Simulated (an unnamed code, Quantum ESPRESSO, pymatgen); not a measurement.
## RuSe2: a ladder of relaxations against experiment

The experiment: a structure determination of RuSe2 (doi:10.1107/S0108270190001925, 1990; from the Crystallography Open Database) gives coordinates of symmetry Pa-3 and, in the standard setting, a = 5.9336 Å; the temperature isn't stated. Of 1 other database entry left by a screen for date, conditions and known doubts (one for each paper, copies merged, outliers from papers on other subjects dropped), 1 agrees within 0.3 % on the edges; its volume differs by +0.1 %. The calculations give a static lattice, without the thermal and zero-point expansion that the measured cell holds, so a cell somewhat smaller than measured can be the better one. How near does each level of theory come, and at what cost?

Main program and level: unnamed code; plane-wave DFT, scalar-relativistic, without spin-orbit coupling; levels PBEsol, LDA and PBEsol-D3(BJ), program as each step says.

### Step 1. Starting point

The structure is cubic, space group Pa-3 (No. 205). The conventional cell has a = 5.934 Å, b = 5.934 Å, c = 5.934 Å, α = 90.00°, β = 90.00°, γ = 90.00°. Ru has 6 Se at 2.47 Å nearest. Nearest to Se lie 1 Se at 2.45 Å and 3 Ru at 2.47 Å. Farther neighbours and most contacts between anions are not listed.

### Step 2. PBEsol, the base run

PBEsol is the base level; it sets the cell against which the other runs are read. The cutoff is 420 eV.

input.yaml reads:

```yaml
crystal:
  lattice:
    - [5.9336, 0.0, 0.0]
    - [0.0, 5.9336, 0.0]
    - [0.0, 0.0, 5.9336]
  atoms:
    - { symbol: Ru, position: [0.0, 0.0, 0.0] }
    - { symbol: Ru, position: [0.5, 0.0, 0.5] }
    - { symbol: Ru, position: [0.5, 0.5, 0.0] }
    - { symbol: Ru, position: [0.0, 0.5, 0.5] }
    - { symbol: Se, position: [0.38065, 0.38065, 0.38065] }
    - { symbol: Se, position: [0.11935, 0.61935, 0.88065] }
    - { symbol: Se, position: [0.88065, 0.11935, 0.61935] }
    - { symbol: Se, position: [0.61935, 0.88065, 0.11935] }
    - { symbol: Se, position: [0.61935, 0.61935, 0.61935] }
    - { symbol: Se, position: [0.88065, 0.38065, 0.11935] }
    - { symbol: Se, position: [0.11935, 0.88065, 0.38065] }
    - { symbol: Se, position: [0.38065, 0.11935, 0.88065] }
kpoints:
  mp_grid: { grid: [5, 5, 5] }
scf:
  occupations: { method: fermi_dirac, width: 0.05 }
hamiltonian:
  xc: pbesol
  pseudopotentials: { kind: paw, paw: { folder: soft_1 }, xc_functional: pbe }
relax:
  f_tol: 0.01
  max_steps: 60
  cell: { stress_tol: 0.02 }
output:
  forces: true
  stress: true
  write_density: true
  write_potential: true
  elf: true
  volumetric_format: npy
```

Run with:

```console
$ dft run input.yaml --threads 4 --pin off --max-ram 8192MiB --backend cpu --events-out ev --progress --plain --runs-dir out
```

Numbers of over 12 decimals in the logs are rounded to 6 here.

What it wrote:

```text
Engine: dft, aarch64-unknown-linux-gnu
Pseudopotentials: kind: paw
Pseudopotential: Ru, paw, valence charge 16, recommended cutoff 420 eV (normal), soft_1/Ru.paw
Pseudopotential: Se, paw, valence charge 16, recommended cutoff 420 eV (normal), soft_1/Se.paw
Functional definition: PBEsol
  exchange = pbesol_x
  correlation = pbesol_c
Crystal: 12 atoms, lattice volume = 208.908 Å³
Basis set: ecut = 420 eV, 4067 PW (Γ), exchange–correlation on 80×80×80 points (8 copies of the dense FFT grid, shifted against one another)
Bands: 116, of which v1, the nominal top of the filled ones, is band 96 counted from 1 (95 counted from 0)
Symmetry: 24 space group operations
Space group: Pa-3 (ITA 205), of the structure as read, at distance tolerance 5.9e-5 Å
k-points: 11 of 125
Non-local potential: Ru, projectors of the file, l = 0: 3, l = 1: 2, l = 2: 2, l = 3: 1
Non-local potential: Se, projectors of the file, l = 0: 2, l = 1: 2, l = 2: 3, l = 3: 1
PAW form: soft (Blöchl's): semilocal exchange-correlation on the pseudo side does not see the compensation charge
PAW frozen core: Ru, regenerated for the run's functional, and the local potential with it (the file was generated under x = pbe(κ = 0.804, μ = 0.219515), c = pbe(β = 0.066725))
PAW frozen core: Se, regenerated for the run's functional, and the local potential with it (the file was generated under x = pbe(κ = 0.804, μ = 0.219515), c = pbe(β = 0.066725))
PAW one-centre angular grid: Ru, 590 points (default); XC on 64 Gauss nodes
PAW one-centre angular grid: Se, 590 points (default); XC on 64 Gauss nodes
Initial density: superposition of atomic densities (chi_scale 0.1, normalization cell, long waves kept (reshape's long-wave potential 0.00 eV rms))
Initial wavefunctions: pseudopotential atomic-orbital guess
Functional: x = pbesol(κ = 0.804, μ = 0.123457), c = pbesol(β = 0.046)
SCF iter   1: F=—  HF=-66667.742667 eV  |F-HF|=—  |Δ(HF+E_count)|=         —  Δρ=6.06e-2  dr2=7.54e0  ethr=3.10e-3  ⟨swp⟩=5.8  Hψ=4370  notcnv=0  defer=5
preconditioner: auto → Resta (q_TF=auto, 2.690 Å⁻¹)  ε∞=6.7  [insulator: Δε(μ)=1.015 eV  Ē_g=9.644 eV  σ=0.050 eV  W_gap=1.00  n_scr=80 (ndim 8)  ℏωp=23.0 eV  f_vac=0.000  D(μ)=0.00/eV (n_scr^D=0)  ε∞_Penn≈6.7]
SCF iter   2: F=—  HF=-66666.438376 eV  |F-HF|=—  |Δ(HF+E_count)|=    1.30e0  Δρ=3.47e-2  dr2=2.62e0  ethr=3.10e-3  ⟨swp⟩=2.0  Hψ=1574  notcnv=0  defer=119
SCF iter   3: F=—  HF=-66665.738441 eV  |F-HF|=—  |Δ(HF+E_count)|=   7.00e-1  Δρ=3.32e-3  dr2=1.32e-2  ethr=1.36e-3  ⟨swp⟩=2.6  Hψ=1718  notcnv=0  defer=119
SCF iter   4: F=—  HF=-66665.734896 eV  |F-HF|=—  |Δ(HF+E_count)|=   3.55e-3  Δρ=1.84e-3  dr2=4.03e-3  ethr=6.87e-6  ⟨swp⟩=2.2  Hψ=2577  notcnv=0  defer=132
SCF iter   5: F=—  HF=-66665.735439 eV  |F-HF|=—  |Δ(HF+E_count)|=   5.43e-4  Δρ=4.99e-4  dr2=4.63e-4  ethr=2.10e-6  ⟨swp⟩=2.0  Hψ=1975  notcnv=0  defer=132
SCF iter   6: F=—  HF=-66665.735486 eV  |F-HF|=—  |Δ(HF+E_count)|=   4.70e-5  Δρ=9.87e-5  dr2=2.58e-5  ethr=2.41e-7  ⟨swp⟩=2.0  Hψ=1623  notcnv=0  defer=132
SCF iter   7: F=—  HF=-66665.735614 eV  |F-HF|=—  |Δ(HF+E_count)|=   1.28e-4  Δρ=2.66e-5  dr2=1.74e-6  ethr=1.34e-8  ⟨swp⟩=2.0  Hψ=2096  notcnv=0  defer=132
SCF iter   8: F=-66665.735614 eV  HF=-66665.735614 eV  |F-HF|=1.47e-8  |Δ(HF+E_count)|=   7.77e-8  Δρ=6.10e-6  dr2=6.67e-8  ethr=5.21e-11  ⟨swp⟩=6.9  Hψ=8292  notcnv=0
SCF 1 converged in 8 iterations: F = -66665.735614 eV  dr2 = 6.67e-8
  greatest PAW one-centre occupation: 1.000 electrons in one spin orbital (limit 2), on the Se atom at site 11 (counted from 0), in its partial waves of l = 2
relax step   1: F+E_penalty+E_count = -66665.73561351 eV  Δ(F+E_penalty+E_count) = +0.000e0 eV  max|allowed force component| = 1.693e-1 eV/Å  Δτ_max = 0.0000 Å  P = -1.242 GPa  Ω = 208.908 Å³  (8 SCF iters, dr2 threshold 1.00e-7 eV, accepted)
[...]
relax step   2: F+E_penalty+E_count = -66665.76336784 eV  Δ(F+E_penalty+E_count) = -2.775e-2 eV  max|allowed force component| = 7.596e-3 eV/Å  Δτ_max = 0.0191 Å  P = +0.981 GPa  Ω = 205.931 Å³  energy of the carried Pulay correction = +1.767e-3 eV  (6 SCF iters, dr2 threshold 1.20e-6 eV, accepted)
[...]
relax step   3: F+E_penalty+E_count = -66665.76639676 eV  Δ(F+E_penalty+E_count) = -3.029e-3 eV  max|allowed force component| = 6.059e-4 eV/Å  Δτ_max = 0.0009 Å  P = -0.049 GPa  Ω = 207.235 Å³  energy of the carried Pulay correction = +9.900e-4 eV  (6 SCF iters, dr2 threshold 1.20e-6 eV, accepted)
[...]
relax step   4: F+E_penalty+E_count = -66665.76644431 eV  Δ(F+E_penalty+E_count) = -4.755e-5 eV  max|allowed force component| = 1.986e-5 eV/Å  Δτ_max = 0.0001 Å  P = -0.001 GPa  Ω = 207.172 Å³  energy of the carried Pulay correction = +1.027e-3 eV  (6 SCF iters, accepted)
[...]
relax step   5: F+E_penalty+E_count = -66665.76541711 eV  Δ(F+E_penalty+E_count) = +1.027e-3 eV  max|allowed force component| = 3.426e-5 eV/Å  Δτ_max = 0.0000 Å  P = -0.001 GPa  Ω = 207.172 Å³  stress off target by 1.50e-3 GPa  SCF on the basis re-selected at this cell (its energy is not comparable with the rows above)  (9 SCF iters)
basis re-selected at this cell: Δ(F+E_penalty+E_count) = +1.027e-3 eV, ΔP = -0.001 GPa vs the last step (what re-selecting the basis moved, of the pressure what is left beyond the Pulay correction that the steps carried, after the strain that the cell walked since its last selection, with what the two solves' SCF thresholds leave and, on support functions, any second-order correction that the steps lacked; it is no m [...]
SCF converged after 9 iterations
Free energy (F): -66665.765417 eV
Harris-Foulkes:  -66665.765417 eV  (|F-HF|=1.46e-11)
Internal energy: -66665.762035 eV  (E = F + TS)
E sigma→0 (E₀):  -66665.763726 eV
Entropy (-TS):   -0.003382 eV (-0.282 meV/atom)
Fermi energy:    14.247290 eV
--- Per-component energies (eV) ---
  E_band       = -3116.080937
  E_kinetic    = 2745.814825
  E_local      = -24372.077184  (includes V_loc(G=0)·N_el)
  E_nonlocal   = -1148.671001
  E_hartree    = 11963.162793
  E_xc         = -1359.137382
  E_vxc        = -1589.514694  (∫ρ·V_xc dr)
  E_paw        = -30461.110753  (= ΣΔE_a)
  E_vpaw       = -2677.958130  (= ΣTr[D̂ρ^β])
  E_aug_tail   = -0.000339  (compensation charges beyond the density's cutoff)
  E_ewald      = -24042.823795
  E_core_change = 9.080801  (= ΣΔE_core)
  E_smearing   = -0.003382  (= −TS)
  E_closure    = -0.000000  (closes the sum)
  Σ components = -66665.765417   (vs F -66665.765417, Δ=0.00e0)
--- Forces (eV/Å), atoms counted from 1 ---
  atom   1  Ru    -0.00000000    -0.00000000     0.00000000
  atom   2  Ru    -0.00000000    -0.00000000     0.00000000
  atom   3  Ru     0.00000000     0.00000000     0.00000000
  atom   4  Ru     0.00000000    -0.00000000     0.00000000
  atom   5  Se     0.00003426     0.00003426     0.00003426
  atom   6  Se    -0.00003426    -0.00003426     0.00003426
  atom   7  Se     0.00003426    -0.00003426    -0.00003426
  atom   8  Se    -0.00003426     0.00003426    -0.00003426
  atom   9  Se    -0.00003426    -0.00003426    -0.00003426
  atom  10  Se     0.00003426     0.00003426    -0.00003426
  atom  11  Se    -0.00003426     0.00003426     0.00003426
  atom  12  Se     0.00003426    -0.00003426     0.00003426
  max |Σ_I F_I| component: 6.00e-18 eV/Å
--- Stress (GPa, compression-positive) ---
       -0.001497       0.000000      -0.000000
        0.000000      -0.001497       0.000000
       -0.000000       0.000000      -0.001497
  P = ⅓ Tr σ = -0.0015 GPa (-0.015 kbar)
--- Band table (eV; the first three rows and the last of 11) ---
  k-point 0: bands = [... 92 lower, 13.6818, 13.6893, 13.6893, 13.6893, 14.2364, 15.9561, 15.9561, 15.9561, ... 16 higher]
  k-point 1: bands = [... 92 lower, 13.5796, 13.7017, 13.7915, 13.8582, 14.7225, 15.7892, 15.9569, 16.0462, ... 16 higher]
  k-point 2: bands = [... 92 lower, 13.6739, 13.9194, 13.9215, 14.0744, 15.5419, 15.6449, 16.0515, 16.0888, ... 16 higher]
  k-point 10: bands = [... 92 lower, 13.3149, 13.5362, 13.5362, 13.5819, 15.6556, 15.9584, 15.9701, 15.9701, ... 16 higher]
--- Relaxed structure (4 steps of the walk, 4 accepted, 1 SCFs on fresh bases) ---
  F+E_penalty+E_count = -66665.76541711 eV   max|allowed force component| = 3.426e-5 eV/Å   (the final SCF, on the basis selected at the relaxed cell)
  cell:  # Å, volume = 207.1717 Å³
    - [5.917117, 0, 0]
    - [0, 5.917117, 0.0]
    - [0.0, 0.0, 5.917117]
  atoms:
    - { symbol: Ru, position: [0, 0, 0] }
    - { symbol: Ru, position: [0.500000, 0, 0.500000] }
    - { symbol: Ru, position: [0.500000, 0.500000, 0] }
    - { symbol: Ru, position: [0, 0.500000, 0.500000] }
    - { symbol: Se, position: [0.378706, 0.378706, 0.378706] }
    - { symbol: Se, position: [0.121294, 0.621294, 0.878706] }
    - { symbol: Se, position: [0.878706, 0.121294, 0.621294] }
    - { symbol: Se, position: [0.621294, 0.878706, 0.121294] }
    - { symbol: Se, position: [0.621294, 0.621294, 0.621294] }
    - { symbol: Se, position: [0.878706, 0.378706, 0.121294] }
    - { symbol: Se, position: [0.121294, 0.878706, 0.378706] }
    - { symbol: Se, position: [0.378706, 0.121294, 0.878706] }
```

Run time: 19 s. Hardware: 4 threads of Arm Neoverse V2, shared host; peak memory 0.99 GiB; 72 s of CPU time.

The PAW files were generated with PBE; the program regenerates their frozen core and local potential for this functional.

The steps of the relaxation:

| step | energy less that of the first step (eV) | largest force component (eV/Å) | pressure (GPa) | volume (Å³) |
| --- | --- | --- | --- | --- |
| 1 | 0.0000 | 0.1693 | -1.24 | 208.91 |
| 2 | -0.0278 | 0.0076 | 0.98 | 205.93 |
| 3 | -0.0308 | 0.0006 | -0.05 | 207.23 |
| 4 | -0.0308 | 0.0000 | 0.00 | 207.17 |
| 5* | -0.0298 | 0.0000 | 0.00 | 207.17 |

Relaxation steps marked * repeat the geometry before them on a plane-wave basis chosen anew for their cell, so energy and pressure can jump there.

The run keeps the 24 symmetry operations that it works with, so distortions that break them were not tested.

| conventional cell, symmetrised | before | after | change |
| --- | --- | --- | --- |
| a (Å) | 5.934 | 5.917 | -0.3 % |
| b (Å) | 5.934 | 5.917 | -0.3 % |
| c (Å) | 5.934 | 5.917 | -0.3 % |
| volume (Å³/atom) | 17.41 | 17.26 | -0.8 % |

The atoms that moved most (Å, as changes of fractional coordinates times the final cell):

| atom | dx | dy | dz | length |
| --- | --- | --- | --- | --- |
| Se5 | -0.012 | -0.012 | -0.012 | 0.020 |
| Se12 | -0.012 | 0.012 | -0.012 | 0.020 |
| Se11 | 0.012 | -0.012 | -0.012 | 0.020 |
| Se10 | -0.012 | -0.012 | 0.012 | 0.020 |
| Se9 | 0.012 | 0.012 | 0.012 | 0.020 |
| Se8 | 0.012 | -0.012 | 0.012 | 0.020 |
| Se6 | 0.012 | 0.012 | -0.012 | 0.020 |
| Se7 | -0.012 | 0.012 | 0.012 | 0.020 |

The relaxed structure:

```xyz
12
Lattice="5.9171 0.0000 0.0000 0.0000 5.9171 0.0000 0.0000 0.0000 5.9171" Properties=species:S:1:pos:R:3 pbc="T T T"
Ru    0.0000    0.0000    0.0000
Ru    2.9586    0.0000    2.9586
Ru    2.9586    2.9586    0.0000
Ru    0.0000    2.9586    2.9586
Se    2.2408    2.2408    2.2408
Se    0.7177    3.6763    5.1994
Se    5.1994    0.7177    3.6763
Se    3.6763    5.1994    0.7177
Se    3.6763    3.6763    3.6763
Se    5.1994    2.2408    0.7177
Se    0.7177    5.1994    2.2408
Se    2.2408    0.7177    5.1994
```

Conventional cell: a = 5.9171 Å (-0.28 %); volume 17.264 Å³ an atom.

PBEsol: volume error -0.8 %.

Electrostatic potential energy in the ac plane at fractional y = 0.121, with atoms of Se within 0.2 Å of it. With pseudopotentials it is smooth inside the atoms' cores, unlike the true potential.

Ten even steps from '_' (-15 eV) to '@' (18 eV), each cell a mean:
```
__::####--++##--==%%@@@@@@%%++__
==**%%**--%%@@##--%%@@@@@@@@##++
%%%%@@##--**%%++==%%@@@@@@%%####
##@@@@%%++------**@@@@@@##====++
++%%@@@@%%##**##%%@@@@##--==**--
--%%@@@@@@@@%%##**##%%**--%%@@**
--%%@@@@@@%%**::..==##**--##@@++
**%%@@@@@@%%==____..**##++------
%%@@@@@@@@%%++____--##%%%%****##
@@@@@@@@@@@@##++==##%%@@@@@@@@@@
@@@@@@@@@@@@@@%%%%@@@@@@@@@@@@@@
@@@@@@@@@@@@@@@@@@@@@@@@@@@@@@@@
@@@@@@@@@@@@@@@@@@@@@@@@@@@@@@@@
##%%@@@@@@@@@@@@@@@@@@@@@@@@%%##
..==%%@@@@%%%%%%@@@@@@@@@@%%**::
__..**%%**==--==##@@@@@@@@%%==__
```
Columns run along a (5.9 Å; values clipped at the 3rd and 97th percentile), rows up along c (5.9 Å). Atoms in or near the plane, at fractional coordinates: Se at (0.88, 0.62), Se at (0.38, 0.88).

Valence density in the ac plane at fractional y = 0.121, with atoms of Se within 0.2 Å of it. It is the smooth field of the valence electrons, not physical close to the nuclei.

Values in e/Å³, 16 rows by 16 columns, each cell a mean:
```
 2  1  1  1  1  5  9  3  1  0  0  0  0  0  1  2
 1  1  0  1  2 20 41  9  1  0  0  0  0  0  0  1
 0  0  0  0  1 10 20  5  1  0  0  0  0  0  0  0
 0  0  0  0  1  1  2  1  1  0  0  0  0  1  1  1
 1  0  0  0  0  0  1  1  0  0  0  0  1  4  8  2
 1  0  0  0  0  0  0  1  1  0  0  1  2 18 38  8
 1  0  0  0  0  0  1  1  2  1  0  1  2 12 25  6
 1  0  0  0  0  0  1  2  3  2  1  0  1  2  2  1
 0  0  0  0  0  0  1  2  2  1  0  0  0  0  0  0
 0  0  0  0  0  0  0  1  1  1  0  0  0  0  0  0
 0  0  0  0  0  0  0  0  0  0  0  0  0  0  0  0
 0  0  0  0  0  0  0  0  0  0  0  0  0  0  0  0
 0  0  0  0  0  0  0  0  0  0  0  0  0  0  0  0
 1  0  0  0  0  0  0  0  0  0  0  0  0  0  0  0
 1  1  0  0  0  0  0  0  0  0  0  0  0  0  1  1
 3  2  1  0  1  1  1  1  0  0  0  0  0  0  1  2
```
Columns run along a (5.9 Å), rows up along c (5.9 Å). Atoms in or near the plane, at fractional coordinates: Se at (0.88, 0.62), Se at (0.38, 0.88).

### Step 3. LDA

LDA binds too strongly as a rule, so it should give a small cell.

Changes to input.yaml since step 2:

```diff
@@ -23,3 +23,3 @@
 hamiltonian:
-  xc: pbesol
+  xc: lda
   pseudopotentials: { kind: paw, paw: { folder: soft_1 }, xc_functional: pbe }
@@ -32,5 +32 @@
   stress: true
-  write_density: true
-  write_potential: true
-  elf: true
-  volumetric_format: npy
```

What it wrote:

```text
[...]
Crystal: 12 atoms, lattice volume = 208.908 Å³
Basis set: ecut = 420 eV, 4067 PW (Γ)
Bands: 116, of which v1, the nominal top of the filled ones, is band 96 counted from 1 (95 counted from 0)
Symmetry: 24 space group operations
[...]
k-points: 11 of 125
[...]
- { symbol: Se, position: [0.378541, 0.378541, 0.378541] }
    - { symbol: Se, position: [0.121459, 0.621459, 0.878541] }
    - { symbol: Se, position: [0.878541, 0.121459, 0.621459] }
    - { symbol: Se, position: [0.621459, 0.878541, 0.121459] }
    - { symbol: Se, position: [0.621459, 0.621459, 0.621459] }
    - { symbol: Se, position: [0.878541, 0.378541, 0.121459] }
    - { symbol: Se, position: [0.121459, 0.878541, 0.378541] }
    - { symbol: Se, position: [0.378541, 0.121459, 0.878541] }
[key lines of the parts left out:]
SCF converged after 6 iterations
Free energy (F): -66105.546418 eV
Fermi energy:    14.430847 eV
P = ⅓ Tr σ = -0.0080 GPa (-0.080 kbar)
```

The job ended after 19 s (4 threads; peak memory 0.97 GiB).

Conventional cell: a = 5.8808 Å (-0.89 %); volume 16.948 Å³ an atom.

LDA: volume error -2.6 %, against -0.8 % for PBEsol; the edges move by 0.61 % at most.

### Step 4. PBEsol (QE, GBRV)

PBEsol is run once more in Quantum ESPRESSO, as an independent check.

pw.in reads:

```
&control
  calculation = 'vc-relax'
  pseudo_dir = './'
  outdir = './tmp'
  disk_io = 'none'
  tstress = .true.
  tprnfor = .true.
  forc_conv_thr = 3.89e-04
  etot_conv_thr = 1.0e-4
  nstep = 60
/
&system
  ibrav = 0
  nat = 12
  ntyp = 2
  ecutwfc = 40
  ecutrho = 240
  occupations = 'smearing'
  smearing = 'fd'
  degauss = 0.00367
/
&electrons
  conv_thr = 6.0e-08
  mixing_beta = 0.4
  electron_maxstep = 120
/
&ions
/
&cell
  press_conv_thr = 0.15
/
ATOMIC_SPECIES
  Ru 101.070 ru_pbesol_v1.2.uspp.F.UPF
  Se 78.971 se_pbesol_v1.uspp.F.UPF
CELL_PARAMETERS angstrom
  5.93360000 0.00000000 0.00000000
  0.00000000 5.93360000 0.00000000
  0.00000000 0.00000000 5.93360000
ATOMIC_POSITIONS crystal
  Ru 0.00000000 0.00000000 0.00000000
  Ru 0.50000000 0.00000000 0.50000000
  Ru 0.50000000 0.50000000 0.00000000
  Ru 0.00000000 0.50000000 0.50000000
  Se 0.38065000 0.38065000 0.38065000
  Se 0.11935000 0.61935000 0.88065000
  Se 0.88065000 0.11935000 0.61935000
  Se 0.61935000 0.88065000 0.11935000
  Se 0.61935000 0.61935000 0.61935000
  Se 0.88065000 0.38065000 0.11935000
  Se 0.11935000 0.88065000 0.38065000
  Se 0.38065000 0.11935000 0.88065000
K_POINTS automatic
  5 5 5 0 0 0
```

Run with:

```console
$ OMP_NUM_THREADS=1 mpirun -n 4 pw.x -nk 4 -in pw.in > pw.x.log
```

What it wrote:

```text
Program PWSCF v.7.5 starts

     This program is part of the open-source Quantum ESPRESSO suite
     for quantum simulation of materials; please cite
         "P. Giannozzi et al., J. Phys.:Condens. Matter 21 395502 (2009);
         "P. Giannozzi et al., J. Phys.:Condens. Matter 29 465901 (2017);
         "P. Giannozzi et al., J. Chem. Phys. 152 154105 (2020);
          URL
     in publications or presentations arising from this work. More details at

[...]
0.00000000   0.00000035   0.00000000            0.00        0.05        0.00
   0.00000000   0.00000000   0.00000035            0.00        0.00        0.05

     Message from routine punch:
     Nothing written, as per user request (disk_io='none')

     [... timings left out ...]
=------------------------------------------------------------------------------=
   JOB DONE.
=------------------------------------------------------------------------------=
[key lines of the parts left out:]
!    total energy              =   -1123.85051127 Ry
the Fermi energy is    12.5700 ev
convergence has been achieved in  12 iterations
```

Conventional cell: a = 5.9138 Å (-0.33 %); volume 17.235 Å³ an atom.

PBEsol (QE, GBRV): volume error -1.0 %, against -0.8 % for PBEsol; the edges move by 0.06 % at most.

[end of part 1 of 2]

[Logs are printed without paths, hosts, clocks, repeated set-up lines and the standing remarks that a program may print on its own settings, such as how far it seeks lower states.]

[Hosts, paths, dates, database ids (printed as entryN), source tags and the programs' standing remarks are cut or masked in the printed files.]

[Quantum ESPRESSO's closing line is left out.]
